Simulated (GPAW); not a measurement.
A computed Cl K-edge spectrum of one site in a crystal of Cl and Pd, with its zero at a photon energy of about 2806.8 eV (raw 2824.6 eV, less 17.8 eV of added terms; LDA puts this hole about 10 eV below PBE, itself good to a few eV). Method: GPAW, LDA, full core hole (charged cell) in a small cell, dipole transitions, broadening that rises with energy.

Energy from the lowest empty level; intensity scaled to a mean of 1 over the first 20 eV:

| E (eV) | intensity |
| --- | --- |
| -2.0 | 0.00 |
| -1.5 | 0.00 |
| -1.0 | 0.01 |
| -0.5 | 0.18 |
| 0.0 | 1.22 |
| 0.5 | 2.05 |
| 1.0 | 1.01 |
| 1.5 | 0.30 |
| 2.0 | 0.06 |
| 2.5 | 0.00 |
| 3.0 | 0.00 |
| 3.5 | 0.01 |
| 4.0 | 0.08 |
| 4.5 | 0.41 |
| 5.0 | 1.03 |
| 5.5 | 1.69 |
| 6.0 | 1.71 |
| 6.5 | 1.15 |
| 7.0 | 0.69 |
| 7.5 | 0.60 |
| 8.0 | 0.87 |
| 8.5 | 1.25 |
| 9.0 | 1.53 |
| 9.5 | 1.67 |
| 10.0 | 1.68 |
| 10.5 | 1.57 |
| 11.0 | 1.42 |
| 11.5 | 1.27 |
| 12.0 | 1.14 |
| 12.5 | 1.01 |
| 13.0 | 0.90 |
| 13.5 | 0.83 |
| 14.0 | 0.82 |
| 14.5 | 0.85 |
| 15.0 | 0.88 |
| 15.5 | 0.91 |
| 16.0 | 0.94 |
| 16.5 | 0.99 |
| 17.0 | 1.07 |
| 17.5 | 1.15 |
| 18.0 | 1.23 |
| 18.5 | 1.28 |
| 19.0 | 1.31 |
| 19.5 | 1.30 |
| 20.0 | 1.26 |
| 20.5 | 1.21 |
| 21.0 | 1.15 |
| 21.5 | 1.11 |
| 22.0 | 1.08 |
| 22.5 | 1.08 |
| 23.0 | 1.09 |
| 23.5 | 1.11 |
| 24.0 | 1.13 |
| 24.5 | 1.14 |
| 25.0 | 1.13 |
| 25.5 | 1.12 |
| 26.0 | 1.10 |
| 26.5 | 1.08 |
| 27.0 | 1.06 |
| 27.5 | 1.06 |
| 28.0 | 1.06 |
| 28.5 | 1.07 |
| 29.0 | 1.08 |
| 29.5 | 1.09 |
| 30.0 | 1.10 |
| 30.5 | 1.11 |
| 31.0 | 1.13 |
| 31.5 | 1.15 |
| 32.0 | 1.17 |

Q: What surroundings does the absorber have?

A K edge sees empty p states; the first features are Cl p mixed into the empty d states of the Pd neighbours, and the broad ones above probably into the cations' higher empty bands. It is atom 3 of PdCl2 (P2_1/c), with 2 Pd at 2.32 Å (bent, 110°, site symmetry 1). Its main maxima below 24 eV lie at 0.4 eV (2.06), 5.8 eV (1.81), 9.8 eV (1.69) and 19.1 eV (1.31). A near-edge spectrum doesn't fix the structure by itself; it is matched against candidates. The mesh is coarse (0.34 Å⁻¹ between points), so small maxima may be mesh ripples. Lifetime broadening is put in by hand, and intensities beyond about 20 eV depend on it and on the partial waves. The structure is a computed Materials Project entry and may be a hypothetical form.

Wall times of the underlying runs (GPAW, LDA, PdCl2, cutoff 430 eV), all on 2 MPI ranks of Arm Neoverse N1, shared host:

| run | atoms | k-mesh | spectrum's k-mesh | empty bands | core hole | wall time |
| --- | --- | --- | --- | --- | --- | --- |
| SCF | 6 | 5×6×4 | – | – | – | 2.1 min |
| core-level spectrum | 12 | 2×2×2 | 3×3×3 | 187 | FCH | 13 min |

[Hosts, paths, dates, database ids (printed as entryN), source tags and the programs' standing remarks are cut or masked in the printed files.]

[Lists of maxima count a maximum above −3 eV only where it reaches 4 % of the highest in the window and stands out from its surroundings by 2 % of it (1.5 % where it reaches 55 %); shoulders and weaker maxima are passed over, and of the rest the first, up to two pre-edge ones and the few strongest are named.]
